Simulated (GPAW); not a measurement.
# ZnGeP2 (I-42d): dielectric function

What do local fields and a kernel do to the response of ZnGeP2 (I-42d)?

Main program and level: GPAW 26.7.0; PBE and many-body steps on it, plane waves.

The database entry behind the starting cell differs from later determinations by our own check (c about 0.5 % long), so it need not match the best structure at ambient conditions.

### 1. The starting structure

It takes space group I-42d (No. 122, tetragonal). Conventional cell: a = 5.460 Å, b = 5.460 Å, c = 10.760 Å, α = 90.00°, β = 90.00°, γ = 90.00°. Nearest to Zn lie 4 P at 2.40 Å. Nearest to Ge lie 4 P at 2.31 Å. Nearest to P lie 2 Ge at 2.31 Å and 2 Zn at 2.40 Å. Farther neighbours are not listed.

Coordinates:

```xyz
8
Lattice="-2.7300 2.7300 5.3800 2.7300 -2.7300 5.3800 2.7300 2.7300 -5.3800" Properties=species:S:1:pos:R:3 pbc="T T T"
Zn    0.0000    0.0000    0.0000
Zn    0.0000    2.7300    2.6900
Ge    0.0000    0.0000    5.3800
Ge    2.7300    0.0000    2.6900
P     1.4414    1.3650    1.3450
P     1.3650    4.0186   -1.3450
P     1.2886    1.3650    6.7250
P     1.3650   -1.2886    4.0350
```

The cell and positions come from the Crystallography Open Database and are kept as given unless a step says otherwise.

### 2. Empty states on the mesh, 6×6×6 mesh, 213 bands

This step: GPAW 26.7.0; DFT, PBE, plane waves, PAW.

The sums over transitions need many empty states on a uniform mesh; this step solves for them.

File run.py:

```python
import json
import numpy as np
from gpaw.mpi import world
from gpaw import GPAW

calc = GPAW('gs.gpw').fixed_density(kpts={'size': (6, 6, 6), 'gamma': True},
    nbands=248,
    convergence={'bands': 213},
    txt='nscf.txt')
calc.write('full.gpw', mode='all')
res = {}
kpts = calc.get_ibz_k_points()
res['kpts'] = kpts
res['eigenvalues'] = [calc.get_eigenvalues(kpt=k) for k in range(len(kpts))]
res['n_electrons'] = calc.get_number_of_electrons()

if world.rank == 0:
    with open('result.json', 'w') as f:
        json.dump(res, f, default=lambda x: x.tolist())
```

The run is started by

```
> mpirun -n 4 gpaw python run.py
```

Numbers of over 12 decimals in the logs are rounded to 6 here.

Log:

```text
Diagonalizing LCAO Hamiltonian
Converting LCAO to pw mode
convergence criteria:
- Maximum integral of absolute [eigenst]ate change: 4e-08 eV^2 / valence electron
maximum number of iterations: 100

SCF iterations
|iter     |     time |      energy | eigst |  dens |
|iter:   1|  |             | +4.53 |       |
|iter:   2|  |             | +3.37 |       |
|iter:   3|  |             | +2.40 |       |
[...]
|iter:  18|  |             | -6.96 |       |
|iter:  19|  |             | -7.29 |       |
|iter:  20|  |             | -7.60c|       |
SCF steps: 20
  __  _  _
 | _ |_)|_||  |
 |__||  | ||/\| - 26.7.0

Input parameters:
  mode=PW(ecut=600.0),
  convergence={'bands': 213},
  gpts=array([40, 40, 40]),
  kpts=MonkhorstPack(size=(6, 6, 6), gamma=True),
  maxiter=100,
  nbands=248,
  occupations=Occupations(name='fermi-dirac', width=0.001, fixmagmom=False),
  parallel={},
  xc=XC(name='PBE')
# Writing to full.gpw (mode='all')
  [... matrices ...]

timing:  # [seconds]
  Total: 0.295  # ━━━━━━━━━━━━━━━━━━━━━━━━━━━━━━━━━━━━━━━━━━━━━━━━━━━━━━━━━━━
```

Elapsed: 7.2 min, on 4 MPI ranks of Intel Xeon Platinum 8488C (Sapphire Rapids), shared host; peak memory 2.2 GiB.

This step gave:

```
gap                                                           : 1.402 eV
k of the valence top                                          : 0, 0, 0
k of the conduction bottom                                    : 0.5, 0.5, 0
least direct gap                                              : 1.508 eV
k points computed                                             : 36
lowest point of the top converged band, above the valence top : 55.1492 eV
```

On this mesh the gap is 1.402 eV.

### 3. RPA response

The response function is computed on a frequency grid, with local fields up to the given cutoff.

This step: linear response, RPA, on PBE, plane waves, PAW.

File run.py:

```python
import json
import numpy as np
from gpaw.mpi import world
from gpaw.response.df import DielectricFunction

df = DielectricFunction('full.gpw',
    ecut=50,
    nbands=213,
    eta=0.2,
    frequencies={'type': 'nonlinear', 'domega0': 0.05, 'omega2': 10.0},
    intraband=False,
    txt='df.txt')
res = {'optical': {}, 'eels': []}
for d in 'xz':
    y0, y = df.get_dielectric_function(direction=d, xc='RPA', filename=None)
    res['optical'][d] = [y0.real, y0.imag, y.real, y.imag]
res['w'] = df.get_frequencies()
for q_c in [[0.1666666667, 0, 0], [0.5, 0, 0], [0.8333333333, 0, 0], [1.1666666667, 0, 0]]:
    res['eels'].append(df.get_eels_spectrum(q_c=q_c, xc='RPA', filename=None))

if world.rank == 0:
    with open('result.json', 'w') as f:
        json.dump(res, f, default=lambda x: x.tolist())
```

The run is started by

```
> mpirun -n 4 gpaw python run.py
```

Log:

```text
Using integrator: PointIntegrator
NonLinearFrequencyDescriptor(from 0.000 to 69.984 eV, 360 points)
Nonperiodic BCs:  [False False False]
Using integrator: PointIntegrator
NonLinearFrequencyDescriptor(from 0.000 to 69.984 eV, 360 points)
Nonperiodic BCs:  [False False False]

Calculating chi0 body with:
    Ground state adapter containing:
    Number of spins: 1
    Number of kpoints: 216
    Number of irreducible kpoints: 36
    Number of completely occupied states: 26
    Number of partially occupied states: 26
    Occupied states memory: 25.390625 M / cpu

    Linear response parametrization:
    q_c: [0.0, 0.0, 0.0]
    Number of frequency points: 360
    Planewave cutoff: 50.0
    Number of bands: 213
    Number of planewaves: 123
    Broadening (eta): 0.2
    comm.size: 4
    kncomm.size: 4
    blockcomm.size: 1

    Memory estimate of potentially large arrays:
        chi0_wGG: 83.106079 M / cpu
Integrating chi0 body.

Symmetries of q_c:
    Direct symmetries (Uq -> q): 4
    Indirect symmetries (TUq -> q): 4
In total 8 allowed symmetries.

  [... matrices ...]
36 groups of equivalent kpoints. 83.333333% reduction.

Integral kind: spectral function

Calculating chi0 optical extensions with:
    Ground state adapter containing:
    Number of spins: 1
    Number of kpoints: 216
    Number of irreducible kpoints: 36
    Number of completely occupied states: 26
    Number of partially occupied states: 26
    Occupied states memory: 25.390625 M / cpu

    Linear response parametrization:
    Number of frequency points: 360
    Planewave cutoff: 50.0
    Number of bands: 213
    Number of planewaves: 123
    Broadening (eta): 0.2
Integrating chi0 head and wings.

Symmetries of q_c:
    Direct symmetries (Uq -> q): 4
    Indirect symmetries (TUq -> q): 4
In total 8 allowed symmetries.

  [... matrices ...]
36 groups of equivalent kpoints. 83.333333% reduction.

Integral kind: spectral function wings

Calculating chi0 body with:
    Ground state adapter containing:
    Number of spins: 1
    Number of kpoints: 216
    Number of irreducible kpoints: 36
    Number of completely occupied states: 26
    Number of partially occupied states: 26
    Occupied states memory: 25.390625 M / cpu

    Linear response parametrization:
    q_c: [0.1666666667, 0.0, 0.0]
    Number of frequency points: 360
    Planewave cutoff: 50.0
    Number of bands: 213
    Number of planewaves: 127
    Broadening (eta): 0.2
    comm.size: 4
    kncomm.size: 4
    blockcomm.size: 1

    Memory estimate of potentially large arrays:
        chi0_wGG: 88.599243 M / cpu
Integrating chi0 body.

Symmetries of q_c:
    Direct symmetries (Uq -> q): 1
    Indirect symmetries (TUq -> q): 0
In total 1 allowed symmetries.

  [... matrices ...]
216 groups of equivalent kpoints. 0.0% reduction.

Integral kind: spectral function

[... 3 further calls ...]
```

Run time: 12 min. Hardware: 4 MPI ranks; peak memory 3.2 GiB.

Numbers from this step:

```
ε at zero frequency           : 11.33
the same without local fields : 12.29
```

The static value is 11.33.

RPA, broadening 0.2 eV. ε₂ against photon energy; read off at these points:

| photon energy (eV) | xx, no local fields | xx, local fields | zz, no local fields | zz, local fields |
| --- | --- | --- | --- | --- |
| 0.00 | 0 | 0 | 0 | 0 |
| 2.50 | 10.4 | 9.94 | 10.4 | 10.1 |
| 3.80 | 14.7 | 12.7 | 18.9 | 16.4 |
| 4.40 | 17.1 | 14.6 | 15.6 | 13.7 |
| 5.00 | 14.2 | 12.2 | 11.4 | 9.97 |
| 7.50 | 4.09 | 3.95 | 4.18 | 4.16 |
| 10.00 | 1.70 | 1.79 | 1.71 | 1.74 |
| 12.50 | 0.762 | 0.875 | 0.800 | 0.879 |
| 15.00 | 0.379 | 0.459 | 0.404 | 0.458 |
| 17.50 | 0.246 | 0.358 | 0.242 | 0.360 |
| 20.00 | 0.146 | 0.224 | 0.149 | 0.236 |
| 22.50 | 0.102 | 0.160 | 0.0996 | 0.159 |
| 25.00 | 0.0788 | 0.124 | 0.0788 | 0.121 |
| 27.50 | 0.0599 | 0.0868 | 0.0606 | 0.0903 |
| 30.00 | 0.0483 | 0.0649 | 0.0498 | 0.0669 |
| 32.50 | 0.0389 | 0.0492 | 0.0380 | 0.0503 |
| 35.00 | 0.0363 | 0.0423 | 0.0365 | 0.0427 |
| 37.50 | 0.0374 | 0.0416 | 0.0384 | 0.0443 |

Optical limit, local fields. The loss function by energy loss; read off at these points:

| energy loss (eV) | xx | zz |
| --- | --- | --- |
| 0.0 | 0 | 0 |
| 1.0 | 0.00346 | 0.00373 |
| 2.0 | 0.0128 | 0.0151 |
| 3.0 | 0.0426 | 0.0403 |
| 4.0 | 0.0603 | 0.0611 |
| 5.0 | 0.0818 | 0.0996 |
| 6.0 | 0.107 | 0.113 |
| 7.0 | 0.140 | 0.142 |
| 8.0 | 0.192 | 0.185 |
| 9.0 | 0.267 | 0.256 |
| 10.0 | 0.331 | 0.337 |
| 11.0 | 0.399 | 0.421 |
| 12.0 | 0.558 | 0.584 |
| 13.0 | 0.724 | 0.758 |
| 14.0 | 1.17 | 1.18 |
| 15.0 | 1.81 | 1.93 |
| 16.0 | 2.46 | 2.39 |
| 16.4 | 2.62 | 2.58 |
| 16.6 | 2.57 | 2.58 |
| 17.0 | 2.60 | 2.57 |
| 18.0 | 2.49 | 2.54 |
| 19.0 | 2.38 | 2.27 |
| 20.0 | 1.85 | 1.74 |
| 21.0 | 1.23 | 1.26 |
| 22.0 | 0.854 | 0.884 |
| 23.0 | 0.646 | 0.658 |
| 24.0 | 0.528 | 0.544 |
| 25.0 | 0.418 | 0.412 |
| 26.0 | 0.337 | 0.329 |
| 27.0 | 0.260 | 0.257 |
| 28.0 | 0.211 | 0.218 |
| 29.0 | 0.170 | 0.179 |
| 30.0 | 0.143 | 0.146 |
| 31.0 | 0.120 | 0.128 |
| 32.0 | 0.0999 | 0.106 |
| 33.0 | 0.0876 | 0.0883 |
| 34.0 | 0.0793 | 0.0813 |
| 35.0 | 0.0722 | 0.0730 |
| 36.0 | 0.0673 | 0.0682 |
| 37.0 | 0.0661 | 0.0706 |
| 38.0 | 0.0627 | 0.0663 |
| 39.0 | 0.0594 | 0.0595 |

RPA, local fields; q along the first reciprocal vector. Table of -Im 1/eps(q) by energy loss; read off at these points:

| energy loss (eV) | q = 0.215 1/A | q = 0.645 1/A | q = 1.075 1/A | q = 1.506 1/A |
| --- | --- | --- | --- | --- |
| 0.0 | 0 | 0 | 0 | 0 |
| 2.0 | 0.00915 | 0.00691 | 0.00625 | 0.00589 |
| 4.0 | 0.0553 | 0.0483 | 0.0499 | 0.0485 |
| 6.0 | 0.104 | 0.0987 | 0.107 | 0.104 |
| 8.0 | 0.193 | 0.192 | 0.173 | 0.137 |
| 10.0 | 0.327 | 0.304 | 0.272 | 0.193 |
| 12.0 | 0.571 | 0.468 | 0.365 | 0.239 |
| 14.0 | 1.09 | 0.741 | 0.445 | 0.315 |
| 16.0 | 2.18 | 1.21 | 0.619 | 0.445 |
| 18.0 | 2.39 | 1.99 | 0.931 | 0.535 |
| 18.6 | 2.40 | 2.16 | 1.06 | 0.569 |
| 19.6 | 2.08 | 2.23 | 1.33 | 0.618 |
| 20.0 | 1.92 | 2.19 | 1.44 | 0.664 |
| 21.4 | 1.17 | 1.68 | 1.67 | 0.772 |
| 22.0 | 0.942 | 1.36 | 1.63 | 0.814 |
| 24.0 | 0.570 | 0.765 | 1.32 | 0.958 |
| 26.0 | 0.352 | 0.457 | 0.848 | 1.08 |
| 28.0 | 0.223 | 0.263 | 0.458 | 0.855 |
| 30.0 | 0.155 | 0.177 | 0.282 | 0.600 |
| 32.0 | 0.112 | 0.126 | 0.186 | 0.416 |
| 34.0 | 0.0889 | 0.0993 | 0.136 | 0.285 |
| 36.0 | 0.0836 | 0.0925 | 0.119 | 0.210 |
| 38.0 | 0.0870 | 0.0920 | 0.111 | 0.163 |

### 4. ALDA response

This step: linear response, ALDA, on PBE, plane waves, PAW.

Changes to run.py since step 3:

```diff
@@ -14,7 +14,7 @@
 for d in 'xz':
-    y0, y = df.get_dielectric_function(direction=d, xc='RPA', filename=None)
+    y0, y = df.get_dielectric_function(direction=d, xc='ALDA', filename=None)
     res['optical'][d] = [y0.real, y0.imag, y.real, y.imag]
 res['w'] = df.get_frequencies()
-for q_c in [[0.1666666667, 0, 0], [0.5, 0, 0], [0.8333333333, 0, 0], [1.1666666667, 0, 0]]:
-    res['eels'].append(df.get_eels_spectrum(q_c=q_c, xc='RPA', filename=None))
+for q_c in [[0.8333333333, 0, 0]]:
+    res['eels'].append(df.get_eels_spectrum(q_c=q_c, xc='ALDA', filename=None))
```

The run is started by

```
> mpirun -n 4 gpaw python run.py
```

Log:

```text
Using integrator: PointIntegrator
NonLinearFrequencyDescriptor(from 0.000 to 69.984 eV, 360 points)
Nonperiodic BCs:  [False False False]
Using integrator: PointIntegrator
NonLinearFrequencyDescriptor(from 0.000 to 69.984 eV, 360 points)
Nonperiodic BCs:  [False False False]

Calculating chi0 body with:
    Ground state adapter containing:
    Number of spins: 1
    Number of kpoints: 216
    Number of irreducible kpoints: 36
    Number of completely occupied states: 26
    Number of partially occupied states: 26
    Occupied states memory: 25.390625 M / cpu

    Linear response parametrization:
    q_c: [0.0, 0.0, 0.0]
    Number of frequency points: 360
    Planewave cutoff: 50.0
    Number of bands: 213
    Number of planewaves: 123
    Broadening (eta): 0.2
    comm.size: 4
    kncomm.size: 4
    blockcomm.size: 1

    Memory estimate of potentially large arrays:
        chi0_wGG: 83.106079 M / cpu
Integrating chi0 body.

Symmetries of q_c:
    Direct symmetries (Uq -> q): 4
    Indirect symmetries (TUq -> q): 4
In total 8 allowed symmetries.

  [... matrices ...]
36 groups of equivalent kpoints. 83.333333% reduction.

Integral kind: spectral function

Calculating chi0 optical extensions with:
    Ground state adapter containing:
    Number of spins: 1
    Number of kpoints: 216
    Number of irreducible kpoints: 36
    Number of completely occupied states: 26
    Number of partially occupied states: 26
    Occupied states memory: 25.390625 M / cpu

    Linear response parametrization:
    Number of frequency points: 360
    Planewave cutoff: 50.0
    Number of bands: 213
    Number of planewaves: 123
    Broadening (eta): 0.2
Integrating chi0 head and wings.

Symmetries of q_c:
    Direct symmetries (Uq -> q): 4
    Indirect symmetries (TUq -> q): 4
[...]
In total: 0.999988 of the surface norm square could be covered on average

    RSHE of atom 2
      (l,m)   max weight  avg weight  included
[...]
[... further lines of this kind ...]
      In total: 0.999995 of the surface norm square is covered on average
      In total: 0.999995 of the surface norm square could be covered on average

[...]
(4,-2)  0.00000000  0.00000000  yes
      (4,-1)  0.00000000  0.00000000  yes
[...]
[... further lines of this kind ...]
[...]
Calculating ALDA kernel
Calculating f(G)
    Calculating PAW corrections

[...]
[... matrices ...]

Calculating chi0 body with:
    Ground state adapter containing:
    Number of spins: 1
    Number of kpoints: 216
    Number of irreducible kpoints: 36
    Number of completely occupied states: 26
    Number of partially occupied states: 26
    Occupied states memory: 25.390625 M / cpu

    Linear response parametrization:
    q_c: [0.8333333333, 0.0, 0.0]
    Number of frequency points: 360
    Planewave cutoff: 50.0
    Number of bands: 213
    Number of planewaves: 127
    Broadening (eta): 0.2
    comm.size: 4
    kncomm.size: 4
    blockcomm.size: 1

    Memory estimate of potentially large arrays:
        chi0_wGG: 88.599243 M / cpu
Integrating chi0 body.

Symmetries of q_c:
    Direct symmetries (Uq -> q): 1
    Indirect symmetries (TUq -> q): 0
In total 1 allowed symmetries.

  [... matrices ...]
216 groups of equivalent kpoints. 0.0% reduction.

Integral kind: spectral function

Calculating ALDA kernel
Calculating f(G)
    Calculating PAW corrections

[...]
RSHE of atom 6
      (l,m)   max weight  avg weight  included
      In total: 0.999997 of the surface norm square is covered on average
      In total: 0.999997 of the surface norm square could be covered on average

    RSHE of atom 7
      (l,m)   max weight  avg weight  included
      In total: 0.999997 of the surface norm square is covered on average
      In total: 0.999997 of the surface norm square could be covered on average
```

Elapsed: 4.7 min, on 4 MPI ranks; peak memory 3.2 GiB.

Numbers from this step:

- ε at zero frequency: 11.87
- the same without local fields: 12.29

The static value is 11.87.

### 5. RPA response, local-field cutoff (6×6×6 mesh, 213 bands, screening to 15 eV, broadening 0.2 eV)

This step: linear response, RPA, on PBE, plane waves, PAW.

Changes to run.py since step 4:

```diff
@@ -6,3 +6,3 @@
 df = DielectricFunction('full.gpw',
-    ecut=50,
+    ecut=15,
     nbands=213,
@@ -14,3 +14,3 @@
 for d in 'xz':
-    y0, y = df.get_dielectric_function(direction=d, xc='ALDA', filename=None)
+    y0, y = df.get_dielectric_function(direction=d, xc='RPA', filename=None)
     res['optical'][d] = [y0.real, y0.imag, y.real, y.imag]
@@ -18,3 +18,3 @@
 for q_c in [[0.8333333333, 0, 0]]:
-    res['eels'].append(df.get_eels_spectrum(q_c=q_c, xc='ALDA', filename=None))
+    res['eels'].append(df.get_eels_spectrum(q_c=q_c, xc='RPA', filename=None))
```

The run is started by

```
> mpirun -n 4 gpaw python run.py
```

Log:

```text
Using integrator: PointIntegrator
NonLinearFrequencyDescriptor(from 0.000 to 69.984 eV, 360 points)
Nonperiodic BCs:  [False False False]
Using integrator: PointIntegrator
NonLinearFrequencyDescriptor(from 0.000 to 69.984 eV, 360 points)
Nonperiodic BCs:  [False False False]

Calculating chi0 body with:
    Ground state adapter containing:
    Number of spins: 1
    Number of kpoints: 216
    Number of irreducible kpoints: 36
    Number of completely occupied states: 26
    Number of partially occupied states: 26
    Occupied states memory: 25.390625 M / cpu

    Linear response parametrization:
    q_c: [0.0, 0.0, 0.0]
    Number of frequency points: 360
    Planewave cutoff: 15.0
    Number of bands: 213
    Number of planewaves: 15
    Broadening (eta): 0.2
    comm.size: 4
    kncomm.size: 4
    blockcomm.size: 1

    Memory estimate of potentially large arrays:
        chi0_wGG: 1.235962 M / cpu
Integrating chi0 body.

Symmetries of q_c:
    Direct symmetries (Uq -> q): 4
    Indirect symmetries (TUq -> q): 4
In total 8 allowed symmetries.

  [... matrices ...]
36 groups of equivalent kpoints. 83.333333% reduction.

Integral kind: spectral function

Calculating chi0 optical extensions with:
    Ground state adapter containing:
    Number of spins: 1
    Number of kpoints: 216
    Number of irreducible kpoints: 36
    Number of completely occupied states: 26
    Number of partially occupied states: 26
    Occupied states memory: 25.390625 M / cpu

    Linear response parametrization:
    Number of frequency points: 360
    Planewave cutoff: 15.0
    Number of bands: 213
    Number of planewaves: 15
    Broadening (eta): 0.2
Integrating chi0 head and wings.

Symmetries of q_c:
    Direct symmetries (Uq -> q): 4
    Indirect symmetries (TUq -> q): 4
In total 8 allowed symmetries.

  [... matrices ...]
36 groups of equivalent kpoints. 83.333333% reduction.

Integral kind: spectral function wings

Calculating chi0 body with:
    Ground state adapter containing:
    Number of spins: 1
    Number of kpoints: 216
    Number of irreducible kpoints: 36
    Number of completely occupied states: 26
    Number of partially occupied states: 26
    Occupied states memory: 25.390625 M / cpu

    Linear response parametrization:
    q_c: [0.8333333333, 0.0, 0.0]
    Number of frequency points: 360
    Planewave cutoff: 15.0
    Number of bands: 213
    Number of planewaves: 20
    Broadening (eta): 0.2
    comm.size: 4
    kncomm.size: 4
    blockcomm.size: 1

    Memory estimate of potentially large arrays:
        chi0_wGG: 2.197265625 M / cpu
Integrating chi0 body.

Symmetries of q_c:
    Direct symmetries (Uq -> q): 1
    Indirect symmetries (TUq -> q): 0
In total 1 allowed symmetries.

  [... matrices ...]
216 groups of equivalent kpoints. 0.0% reduction.

Integral kind: spectral function
```

Wall time 4.4 min (4 MPI ranks); peak memory 2.5 GiB.

This step gave:

```yaml
eps_at_zero_frequency: 12.25
the_same_without_local_fields: 12.29
```

The static value is 12.25.

RPA, broadening 0.2 eV. ε₂ against photon energy; read off at these points:

| photon energy (eV) | xx, no local fields | xx, local fields | zz, no local fields | zz, local fields |
| --- | --- | --- | --- | --- |
| 0.00 | 0 | 0 | 0 | 0 |
| 2.50 | 10.4 | 10.3 | 10.4 | 10.4 |
| 3.80 | 14.7 | 14.7 | 18.9 | 19.0 |
| 4.40 | 17.1 | 17.1 | 15.6 | 15.6 |
| 5.00 | 14.2 | 13.6 | 11.4 | 11.4 |
| 7.50 | 4.09 | 4.07 | 4.18 | 4.17 |
| 10.00 | 1.70 | 1.78 | 1.71 | 1.70 |
| 12.50 | 0.762 | 0.788 | 0.800 | 0.801 |
| 15.00 | 0.379 | 0.388 | 0.404 | 0.408 |
| 17.50 | 0.246 | 0.261 | 0.242 | 0.253 |
| 20.00 | 0.146 | 0.154 | 0.149 | 0.161 |
| 22.50 | 0.102 | 0.108 | 0.0996 | 0.107 |
| 25.00 | 0.0788 | 0.0802 | 0.0788 | 0.0778 |
| 27.50 | 0.0599 | 0.0569 | 0.0606 | 0.0589 |
| 30.00 | 0.0483 | 0.0447 | 0.0498 | 0.0478 |
| 32.50 | 0.0389 | 0.0363 | 0.0380 | 0.0366 |
| 35.00 | 0.0363 | 0.0337 | 0.0365 | 0.0351 |
| 37.50 | 0.0374 | 0.0353 | 0.0384 | 0.0375 |

(Continued in part 2 of 2.)

[Paths, hosts, dates, memory and timing lines, banners, echoed tables and standing remarks are left out of the program output.]

[Logs are printed without paths, hosts, clocks, repeated set-up lines and the standing remarks that a program may print on its own settings, such as how far it seeks lower states.]

[Runs of the session that timed out or met a known fault of the program may be left out.]

[Hosts, paths, dates, database ids (printed as entryN), source tags and the programs' standing remarks are cut or masked in the printed files.]
